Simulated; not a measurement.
## TeWS (model structure) sheet: optical absorption

A sheet has no bulk dielectric constant, so the results for TeWS (model structure) are given per area. The structure is a model built here, which may or may not match a known phase.

Main program and level: unnamed code; DFT, PBE, plane-wave PAW, default files, scalar-relativistic, independent-particle optical response without local fields.

## Step 1: The structure

The cell holds 3 atoms: 1 W, 1 Te and 1 S. Its edges and angles: a = 3.384 Å, b = 3.384 Å, c = 30.517 Å, α = 90.0°, β = 90.0°, γ = 120.0°. All Se replaced by Te in a single layer of WSeS. Vacuum lies along c. The height across the vacuum is the one that the program set for its solve, not the one typed.

## Step 2: Relaxation

The structure was built or cut out here, so it is relaxed before any spectrum is computed.

This step: DFT, PBE, plane-wave PAW, default files, scalar-relativistic, relaxation.

File input.yaml:

```yaml
crystal:
  lattice:
    - [3.38408055, 0.0, 0.0]
    - [-1.69204028, 2.93069973, 0.0]
    - [0.0, 0.0, 19.22355968]
  atoms:
    - { symbol: W, position: [0.0, 0.0, 0.49535675] }
    - { symbol: Te, position: [0.33333333, 0.66666667, 0.58735373] }
    - { symbol: S, position: [0.33333333, 0.66666667, 0.41264627] }
  periodic: [true, true, false]
kpoints:
  mp_grid: { grid: [9, 9, 1] }
scf:
  occupations: { method: fermi_dirac, width: 0.05 }
hamiltonian:
  xc: pbe
  pseudopotentials: { kind: paw }
output:
  forces: true
  stress: true
relax:
  f_tol: 0.02
  max_steps: 50
  cell: {}
```

Launch:

```sh
$ dft run input.yaml --threads 4 --pin off --max-ram 8192MiB --backend cpu --events-out ev --progress --plain --runs-dir out
```

Numbers of over 12 decimals in the logs are rounded to 6 here.

Log:

```text
Warning: crystal.periodic: the lattice vector that does not repeat stood 0.000° off the slab's normal, 19.224 Å along it as the deck builds it. The run solves the slab on a vector along the normal, 30.517 Å long, with every atom where it was (on the deck's vector they left 15.87 Å outside them, and the widest stretch free of ions among them is 1.77 Å). A fractional position that the run reports is one of the run's ce [...]
crystal.periodic: the lattice vector that does not repeat stood 0.000° off the slab's normal, 19.224 Å along it as the deck builds it. The run solves the slab on a vector along the normal, 30.517 Å long, with every atom where it was (on the deck's vector they left 15.87 Å outside them, and the widest stretch free of ions among them is 1.77 Å). A fractional position that the run reports is one of the run's cell, which [...]
Engine: dft, x86_64-unknown-linux-gnu
Pseudopotentials: kind: paw
Pseudopotential: W, paw, valence charge 14, recommended cutoff 420 eV (normal), W.paw
Pseudopotential: Te, paw, valence charge 16, recommended cutoff 420 eV (normal), Te.paw
Pseudopotential: S, paw, valence charge 6, recommended cutoff 420 eV (normal), S.paw
Functional definition: PBE
  parameter kappa = 0.804
  parameter beta = 0.066725
  exchange = pbe_x(kappa = kappa, mu = beta*pi^2/3)
  correlation = pbe_c(beta = beta)
Crystal: 3 atoms, lattice volume = 302.659 Å³
Basis set: ecut = 420 eV, 5933 PW (Γ), exchange–correlation on 48×48×432 points (8 copies of the dense FFT grid, shifted against one another)
Bands: 22, of which v1, the nominal top of the filled ones, is band 18 counted from 1 (17 counted from 0)
Symmetry: 6 space group operations
Space group: P3m1 (ITA 156), of the structure as read, at distance tolerance 6.7e-5 Å
k-points: 12 of 81 (time reversal used)
Non-local potential: W, projectors of the file, l = 0: 3, l = 1: 2, l = 2: 2, l = 3: 1
Non-local potential: Te, projectors of the file, l = 0: 2, l = 1: 2, l = 2: 2, l = 3: 2
Non-local potential: S, projectors of the file, l = 0: 2, l = 1: 2, l = 2: 2
PAW form: soft (Blöchl's): semilocal exchange-correlation on the pseudo side does not see the compensation charge
PAW one-centre angular grid: W, 590 points (default); XC on 64 Gauss nodes
PAW one-centre angular grid: Te, 590 points (default); XC on 64 Gauss nodes
PAW one-centre angular grid: S, 110 points (default); XC on 64 Gauss nodes
Initial density: superposition of atomic densities (neutral atoms: chi_scale 0, normalization atom), corrected by the library's trained network
Initial wavefunctions: pseudopotential atomic-orbital guess
Functional: x = pbe(κ = 0.804, μ = 0.219515), c = pbe(β = 0.066725)
SCF iter   1: F=—  HF=-18267.747708 eV  |F-HF|=—  |Δ(HF+E_count)|=         —  Δρ=2.51e-3  dr2=6.43e-2  ethr=1.77e-3  ⟨swp⟩=15.4  Hψ=2249  notcnv=0
preconditioner: auto → Resta (q_TF=auto, 1.913 Å⁻¹)  ε∞=2.4  [insulator: Δε(μ)=1.422 eV  Ē_g=7.773 eV  σ=0.050 eV  W_gap=1.00  n_scr=18 (ndim 8)  ℏωp=9.1 eV  f_vac=0.760  D(μ)=0.00/eV (n_scr^D=0)  ε∞_Penn≈2.4  vacuum switching on, ρ_ref=4.4e-3 e/Å³]
SCF iter   2: F=—  HF=-18267.761569 eV  |F-HF|=—  |Δ(HF+E_count)|=   1.39e-2  Δρ=2.21e-3  dr2=1.46e-1  ethr=1.79e-4  ⟨swp⟩=4.6  Hψ=759  notcnv=0  recentre
SCF iter   3: F=—  HF=-18267.748211 eV  |F-HF|=—  |Δ(HF+E_count)|=   1.34e-2  Δρ=1.50e-3  dr2=8.47e-3  ethr=1.79e-4  ⟨swp⟩=3.6  Hψ=424  notcnv=0
SCF iter   4: F=—  HF=-18267.751465 eV  |F-HF|=—  |Δ(HF+E_count)|=   3.25e-3  Δρ=2.67e-4  dr2=2.00e-4  ethr=2.35e-5  ⟨swp⟩=2.9  Hψ=443  notcnv=0
SCF iter   5: F=—  HF=-18267.751589 eV  |F-HF|=—  |Δ(HF+E_count)|=   1.24e-4  Δρ=1.37e-4  dr2=5.41e-5  ethr=5.56e-7  ⟨swp⟩=3.2  Hψ=580  notcnv=0
SCF iter   6: F=—  HF=-18267.751593 eV  |F-HF|=—  |Δ(HF+E_count)|=   3.90e-6  Δρ=1.03e-4  dr2=9.95e-5  ethr=1.50e-7  ⟨swp⟩=3.2  Hψ=588  notcnv=0
SCF iter   7: F=—  HF=-18267.751584 eV  |F-HF|=—  |Δ(HF+E_count)|=   9.51e-6  Δρ=5.57e-5  dr2=1.40e-5  ethr=1.50e-7  ⟨swp⟩=3.2  Hψ=470  notcnv=0
SCF iter   8: F=—  HF=-18267.751578 eV  |F-HF|=—  |Δ(HF+E_count)|=   5.51e-6  Δρ=1.20e-5  dr2=3.62e-7  ethr=3.88e-8  ⟨swp⟩=3.2  Hψ=543  notcnv=0
SCF iter   9: F=-18267.751579 eV  HF=-18267.751579 eV  |F-HF|=1.54e-9  |Δ(HF+E_count)|=   3.33e-7  Δρ=3.39e-6  dr2=2.45e-8  ethr=2.78e-10  ⟨swp⟩=8.2  Hψ=1373  notcnv=0
SCF 1 converged in 9 iterations: F = -18267.751579 eV  dr2 = 2.45e-8
  greatest PAW one-centre occupation: 1.000 electrons in one spin orbital (limit 2), on the W atom at site 0 (counted from 0), in its partial waves of l = 0
relax step   1: F+E_penalty+E_count = -18267.75157865 eV  Δ(F+E_penalty+E_count) = +0.000e0 eV  max|allowed force component| = 3.311e0 eV/Å  Δτ_max = 0.0000 Å  P = +0.518 N/m  Ω = 302.659 Å³  fix = [c, alpha, beta]  reactions: c +0.000 N/m  (9 SCF iters, dr2 threshold 1.00e-7 eV, accepted)
Crystal: 3 atoms, lattice volume = 302.921 Å³
Basis set: ecut = 420 eV, 5957 PW (Γ), exchange–correlation on 48×48×432 points (8 copies of the dense FFT grid, shifted against one another)
Initial density: handed on by an earlier stage of this run
Initial wavefunctions: those handed on with the density
iter 1 solved again at ethr=5.46e-4 eV; its pass at ethr=3.10e-3 eV (dr2=1.97e-1 eV) is discarded
SCF iter   1: F=—  HF=-18267.637475 eV  |F-HF|=—  |Δ(HF+E_count)|=         —  Δρ=6.44e-3  dr2=1.96e-1  ethr=5.46e-4  ⟨swp⟩=2.0  Hψ=2309  notcnv=0
preconditioner: auto → Resta (q_TF=auto, 1.913 Å⁻¹)  ε∞=2.4  [insulator: Δε(μ)=0.520 eV  Ē_g=7.572 eV  σ=0.050 eV  W_gap=0.98  n_scr=18 (ndim 8)  ℏωp=9.1 eV  f_vac=0.751  D(μ)=0.02/eV (n_scr^D=0)  ε∞_Penn≈2.4  vacuum switching on, ρ_ref=4.2e-3 e/Å³]
SCF iter   2: F=—  HF=-18267.621688 eV  |F-HF|=—  |Δ(HF+E_count)|=   1.58e-2  Δρ=3.62e-3  dr2=1.60e-1  ethr=5.43e-4  ⟨swp⟩=3.6  Hψ=510  notcnv=0
preconditioner: auto → LDOS  [insulator: Δε(μ)=0.350 eV  Ē_g=7.462 eV  σ=0.050 eV  W_gap=0.90  n_scr=18 (ndim 8)  ℏωp=9.1 eV  f_vac=0.751  D(μ)=0.12/eV (n_scr^D=2)  ε∞_Penn≈2.5  β→1.0]
SCF iter   3: F=—  HF=-18267.606770 eV  |F-HF|=—  |Δ(HF+E_count)|=   1.49e-2  Δρ=1.17e-3  dr2=1.27e-2  ethr=4.43e-4  ⟨swp⟩=3.0  Hψ=478  notcnv=0
SCF iter   4: F=—  HF=-18267.607498 eV  |F-HF|=—  |Δ(HF+E_count)|=   7.28e-4  Δρ=6.67e-4  dr2=3.37e-3  ethr=3.54e-5  ⟨swp⟩=2.8  Hψ=498  notcnv=0
SCF iter   5: F=—  HF=-18267.607151 eV  |F-HF|=—  |Δ(HF+E_count)|=   3.47e-4  Δρ=2.45e-4  dr2=8.32e-4  ethr=9.37e-6  ⟨swp⟩=3.1  Hψ=428  notcnv=0
SCF iter   6: F=—  HF=-18267.607105 eV  |F-HF|=—  |Δ(HF+E_count)|=   4.64e-5  Δρ=7.55e-5  dr2=1.22e-5  ethr=2.31e-6  ⟨swp⟩=2.2  Hψ=399  notcnv=0
[...]
preconditioner: auto → Resta (q_TF=auto, 1.913 Å⁻¹)  ε∞=2.4  [insulator: Δε(μ)=1.021 eV  Ē_g=7.708 eV  σ=0.050 eV  W_gap=1.00  n_scr=18 (ndim 8)  ℏωp=9.1 eV  f_vac=0.759  D(μ)=0.00/eV (n_scr^D=0)  ε∞_Penn≈2.4  vacuum switching on, ρ_ref=4.3e-3 e/Å³]
SCF iter   2: F=—  HF=-18267.956918 eV  |F-HF|=—  |Δ(HF+E_count)|=   7.12e-3  Δρ=2.49e-3  dr2=4.34e-2  ethr=1.46e-4  ⟨swp⟩=3.5  Hψ=534  notcnv=0
SCF iter   3: F=—  HF=-18267.951588 eV  |F-HF|=—  |Δ(HF+E_count)|=   5.33e-3  Δρ=1.39e-3  dr2=9.34e-3  ethr=8.22e-5  ⟨swp⟩=2.6  Hψ=456  notcnv=0
SCF iter   4: F=—  HF=-18267.951925 eV  |F-HF|=—  |Δ(HF+E_count)|=   3.37e-4  Δρ=7.52e-4  dr2=1.49e-2  ethr=1.77e-5  ⟨swp⟩=3.3  Hψ=511  notcnv=0
SCF iter   5: F=—  HF=-18267.950693 eV  |F-HF|=—  |Δ(HF+E_count)|=   1.23e-3  Δρ=2.41e-4  dr2=2.48e-4  ethr=1.77e-5  ⟨swp⟩=2.2  Hψ=337  notcnv=0
SCF iter   6: F=—  HF=-18267.950708 eV  |F-HF|=—  |Δ(HF+E_count)|=   1.46e-5  Δρ=8.13e-5  dr2=2.30e-5  ethr=4.69e-7  ⟨swp⟩=3.5  Hψ=628  notcnv=0
SCF iter   7: F=—  HF=-18267.950665 eV  |F-HF|=—  |Δ(HF+E_count)|=   4.28e-5  Δρ=1.50e-5  dr2=1.30e-6  ethr=4.35e-8  ⟨swp⟩=3.8  Hψ=581  notcnv=0
SCF iter   8: F=—  HF=-18267.950654 eV  |F-HF|=—  |Δ(HF+E_count)|=   1.03e-5  Δρ=4.30e-6  dr2=8.69e-8  ethr=2.46e-9  ⟨swp⟩=3.8  Hψ=598  notcnv=0
SCF iter   9: F=—  HF=-18267.950655 eV  |F-HF|=—  |Δ(HF+E_count)|=   7.08e-8  Δρ=9.37e-7  dr2=4.98e-9  ethr=1.65e-10  ⟨swp⟩=3.1  Hψ=470  notcnv=0
SCF iter  10: F=—  HF=-18267.950655 eV  |F-HF|=—  |Δ(HF+E_count)|=   6.94e-9  Δρ=3.20e-7  dr2=3.13e-10  ethr=9.44e-12  ⟨swp⟩=3.5  Hψ=616  notcnv=0
SCF iter  11: F=—  HF=-18267.950655 eV  |F-HF|=—  |Δ(HF+E_count)|=  5.82e-10  Δρ=1.05e-7  dr2=1.42e-10  ethr=1.00e-12  ⟨swp⟩=3.2  Hψ=534  notcnv=0
SCF iter  12: F=-18267.950655 eV  HF=-18267.950655 eV  |F-HF|=5.09e-11  |Δ(HF+E_count)|=  1.46e-11  Δρ=4.35e-8  dr2=1.37e-11  ethr=1.00e-12  ⟨swp⟩=9.4  Hψ=1991  notcnv=0
SCF 3 converged in 12 iterations: F = -18267.950655 eV  dr2 = 1.37e-11
relax step   3: F+E_penalty+E_count = -18267.95065452 eV  Δ(F+E_penalty+E_count) = -1.991e-1 eV  max|allowed force component| = 4.612e-1 eV/Å  Δτ_max = 0.0973 Å  P = -1.030 N/m  Ω = 302.755 Å³  energy of the carried Pulay correction = -4.047e-6 eV  fix = [c, alpha, beta]  reactions: c -0.000 N/m  (12 SCF iters, accepted)
[...]
relax step   4: F+E_penalty+E_count = -18267.95704566 eV  Δ(F+E_penalty+E_count) = -6.391e-3 eV  max|allowed force component| = 2.506e-2 eV/Å  Δτ_max = 0.0175 Å  P = -0.639 N/m  Ω = 302.608 Å³  energy of the carried Pulay correction = +2.143e-6 eV  fix = [c, alpha, beta]  reactions: c -0.000 N/m  (6 SCF iters, dr2 threshold 3.00e-7 eV, accepted)
[...]
relax step   5: F+E_penalty+E_count = -18267.95884340 eV  Δ(F+E_penalty+E_count) = -1.798e-3 eV  max|allowed force component| = 8.530e-2 eV/Å  Δτ_max = 0.0138 Å  P = +0.120 N/m  Ω = 298.565 Å³  energy of the carried Pulay correction = +1.737e-4 eV  fix = [c, alpha, beta]  reactions: c +0.000 N/m  (7 SCF iters, dr2 threshold 3.00e-7 eV, accepted)
[...]
relax step   6: F+E_penalty+E_count = -18267.95927922 eV  Δ(F+E_penalty+E_count) = -4.358e-4 eV  max|allowed force component| = 1.725e-2 eV/Å  Δτ_max = 0.0069 Å  P = +0.035 N/m  Ω = 299.522 Å³  energy of the carried Pulay correction = +1.329e-4 eV  fix = [c, alpha, beta]  reactions: c +0.000 N/m  (6 SCF iters, dr2 threshold 3.00e-7 eV, accepted)
Initial wavefunctions: pseudopotential atomic-orbital guess (no wavefunctions were taken with the density)
iter 1 solved again at ethr=1.22e-7 eV; its pass at ethr=3.10e-3 eV (dr2=4.40e-5 eV) is discarded
SCF iter   1: F=—  HF=-18267.959208 eV  |F-HF|=—  |Δ(HF+E_count)|=         —  Δρ=7.58e-6  dr2=6.62e-8  ethr=1.22e-7  ⟨swp⟩=6.5  Hψ=3512  notcnv=0
preconditioner: auto → Resta (q_TF=auto, 1.917 Å⁻¹)  ε∞=2.4  [insulator: Δε(μ)=1.210 eV  Ē_g=7.820 eV  σ=0.050 eV  W_gap=1.00  n_scr=18 (ndim 8)  ℏωp=9.1 eV  f_vac=0.758  D(μ)=0.00/eV (n_scr^D=0)  ε∞_Penn≈2.4  vacuum switching on, ρ_ref=4.4e-3 e/Å³]
SCF iter   2: F=—  HF=-18267.959157 eV  |F-HF|=—  |Δ(HF+E_count)|=   5.16e-5  Δρ=4.08e-6  dr2=7.11e-8  ethr=1.84e-10  ⟨swp⟩=4.8  Hψ=872  notcnv=0
SCF iter   3: F=—  HF=-18267.959157 eV  |F-HF|=—  |Δ(HF+E_count)|=   1.31e-8  Δρ=2.89e-6  dr2=1.36e-7  ethr=1.84e-10  ⟨swp⟩=3.2  Hψ=431  notcnv=0
SCF iter   4: F=—  HF=-18267.959157 eV  |F-HF|=—  |Δ(HF+E_count)|=   6.63e-9  Δρ=6.47e-7  dr2=2.22e-9  ethr=1.84e-10  ⟨swp⟩=2.3  Hψ=336  notcnv=0
SCF iter   5: F=—  HF=-18267.959157 eV  |F-HF|=—  |Δ(HF+E_count)|=   1.02e-9  Δρ=3.21e-7  dr2=5.20e-10  ethr=6.18e-12  ⟨swp⟩=3.8  Hψ=590  notcnv=0
SCF iter   6: F=—  HF=-18267.959157 eV  |F-HF|=—  |Δ(HF+E_count)|=  5.71e-10  Δρ=1.33e-7  dr2=6.49e-11  ethr=1.44e-12  ⟨swp⟩=3.3  Hψ=520  notcnv=0
SCF iter   7: F=-18267.959157 eV  HF=-18267.959157 eV  |F-HF|=1.82e-11  |Δ(HF+E_count)|=  4.07e-10  Δρ=4.69e-8  dr2=5.92e-12  ethr=1.00e-12  ⟨swp⟩=10.5  Hψ=1763  notcnv=0
SCF 7 converged in 7 iterations: F = -18267.959157 eV  dr2 = 5.92e-12
relax step   7: F+E_penalty+E_count = -18267.95915679 eV  Δ(F+E_penalty+E_count) = +1.224e-4 eV  max|allowed force component| = 1.723e-2 eV/Å  Δτ_max = 0.0000 Å  P = +0.035 N/m  Ω = 299.522 Å³  fix = [c, alpha, beta]  reactions: c +0.000 N/m  stress off target by 3.46e-2 N/m on what of the cell is left free  SCF on the basis re-selected at this cell (its energy is not comparable with the rows above)  (7 SCF iters)
basis re-selected at this cell: Δ(F+E_penalty+E_count) = +1.224e-4 eV, ΔP = -0.000 N/m vs the last step (what re-selecting the basis moved, of the pressure what is left beyond the Pulay correction that the steps carried, after the strain that the cell walked since its last selection, with what the two solves' SCF thresholds leave and, on support functions, any second-order correction that the steps lacked; it is no m [...]
SCF converged after 7 iterations
Free energy (F): -18267.959157 eV
Harris-Foulkes:  -18267.959157 eV  (|F-HF|=1.82e-11)
Internal energy: -18267.959156 eV  (E = F + TS)
E sigma→0 (E₀):  -18267.959157 eV
Entropy (-TS):   -0.000000 eV (-0.000 meV/atom)
Fermi energy:    -4.390618 eV
--- Per-component energies (eV) ---
  E_band       = -1019.210585
  E_kinetic    = 738.315597
  E_local      = -74285.710099  (includes V_loc(G=0)·N_el)
  E_nonlocal   = -280.579758
  E_hartree    = 36875.067220
  E_xc         = -488.406367
  E_vxc        = -430.522130  (∫ρ·V_xc dr)
  E_paw        = -13825.689739  (= ΣΔE_a)
  E_vpaw       = -510.848514  (= ΣTr[D̂ρ^β])
  E_aug_tail   = -0.000237  (compensation charges beyond the density's cutoff)
  E_ewald      = 32999.044227
  E_smearing   = -0.000000  (= −TS)
  E_closure    = -0.000000  (closes the sum)
  Σ components = -18267.959157   (vs F -18267.959157, Δ=0.00e0)
--- Forces (eV/Å), atoms counted from 1 ---
  atom   1  W      0.00000000     0.00000000     0.01275466
  atom   2  Te    -0.00000000    -0.00000000     0.00447632
  atom   3  S      0.00000000     0.00000000    -0.01723203
  max |Σ_I F_I| component: 1.05e-6 eV/Å
--- 2D stress c σ (N/m, compression-positive) ---
        0.034588      -0.000000      -0.000000
       -0.000000       0.034588      -0.000000
       -0.000000      -0.000000       0.000000
  P = ½ c Tr σ = 0.0346 N/m
--- Relaxed structure (6 steps of the walk, 5 accepted, 1 SCFs on fresh bases) ---
  F+E_penalty+E_count = -18267.95915679 eV   max|allowed force component| = 1.723e-2 eV/Å   (the final SCF, on the basis selected at the relaxed cell)
  cell:  # Å, volume = 299.5220 Å³
    - [3.366496, 2.8717511122040553e-9, 0]
    - [-1.683248, 2.915471, 0]
    - [0, 0, 30.516999]
  atoms:
    - { symbol: W, position: [3.793163055504358e-17, 4.93432454938517e-17, 0.309271] }
    - { symbol: Te, position: [0.333333, 0.666667, 0.371902] }
    - { symbol: S, position: [0.333333, 0.666667, 0.260797] }
```

It took 20 s on 4 threads of AMD EPYC 7R43, shared host; peak memory 0.69 GiB.

With the open boundary the program solves in a cell lengthened to 30.5 Å along the normal; volumes below are of that cell.

The steps of the relaxation:

| step | energy less that of the first step (eV) | largest force component (eV/Å) | volume (Å³) |
| --- | --- | --- | --- |
| 1 | 0.0000 | 3.3108 | 302.66 |
| 2 | 0.1445 | 2.7591 | 302.92 |
| 3 | -0.1991 | 0.4612 | 302.76 |
| 4 | -0.2055 | 0.0251 | 302.61 |
| 5 | -0.2073 | 0.0853 | 298.57 |
| 6 | -0.2077 | 0.0172 | 299.52 |
| 7* | -0.2076 | 0.0172 | 299.52 |

Relaxation steps marked * repeat the geometry before them on a plane-wave basis chosen anew for their cell, so energy and pressure can jump there. Relaxation step 2 was tried and not accepted.

Forces are held to the 6 operations that the run works with; a distortion that breaks them can't arise in this run.

| cell as run | before | after | change |
| --- | --- | --- | --- |
| a (Å) | 3.384 | 3.366 | -0.5 % |
| b (Å) | 3.384 | 3.366 | -0.5 % |

The atoms that moved most (Å, along periodic axes as changes of fractional coordinates times the final cell, across vacuum about the mean position):

| atom | dx | dy | dz | length |
| --- | --- | --- | --- | --- |
| W1 | 0.000 | 0.000 | -0.085 | 0.085 |
| Te2 | 0.000 | 0.000 | 0.058 | 0.058 |
| S3 | 0.000 | 0.000 | 0.026 | 0.026 |

Final coordinates:

```cif
data_structure
_symmetry_space_group_name_H-M 'P 1'
_symmetry_Int_Tables_number 1
_cell_length_a 3.3665
_cell_length_b 3.3665
_cell_length_c 30.5170
_cell_angle_alpha 90.000
_cell_angle_beta 90.000
_cell_angle_gamma 120.000
_cell_volume 299.52
loop_
_atom_site_label
_atom_site_type_symbol
_atom_site_fract_x
_atom_site_fract_y
_atom_site_fract_z
_atom_site_occupancy
W1 W 0.00000 0.00000 0.30927 1
Te2 Te 0.33333 0.66667 0.37190 1
S3 S 0.33333 0.66667 0.26080 1
```

The relaxation ends with a largest force component of 0.017 eV/Å.

(Continued in part 2 of 2.)

[Logs are printed without paths, hosts, clocks, repeated set-up lines and the standing remarks that a program may print on its own settings, such as how far it seeks lower states.]

[Hosts, paths, dates, database ids (printed as entryN), source tags and the programs' standing remarks are cut or masked in the printed files.]
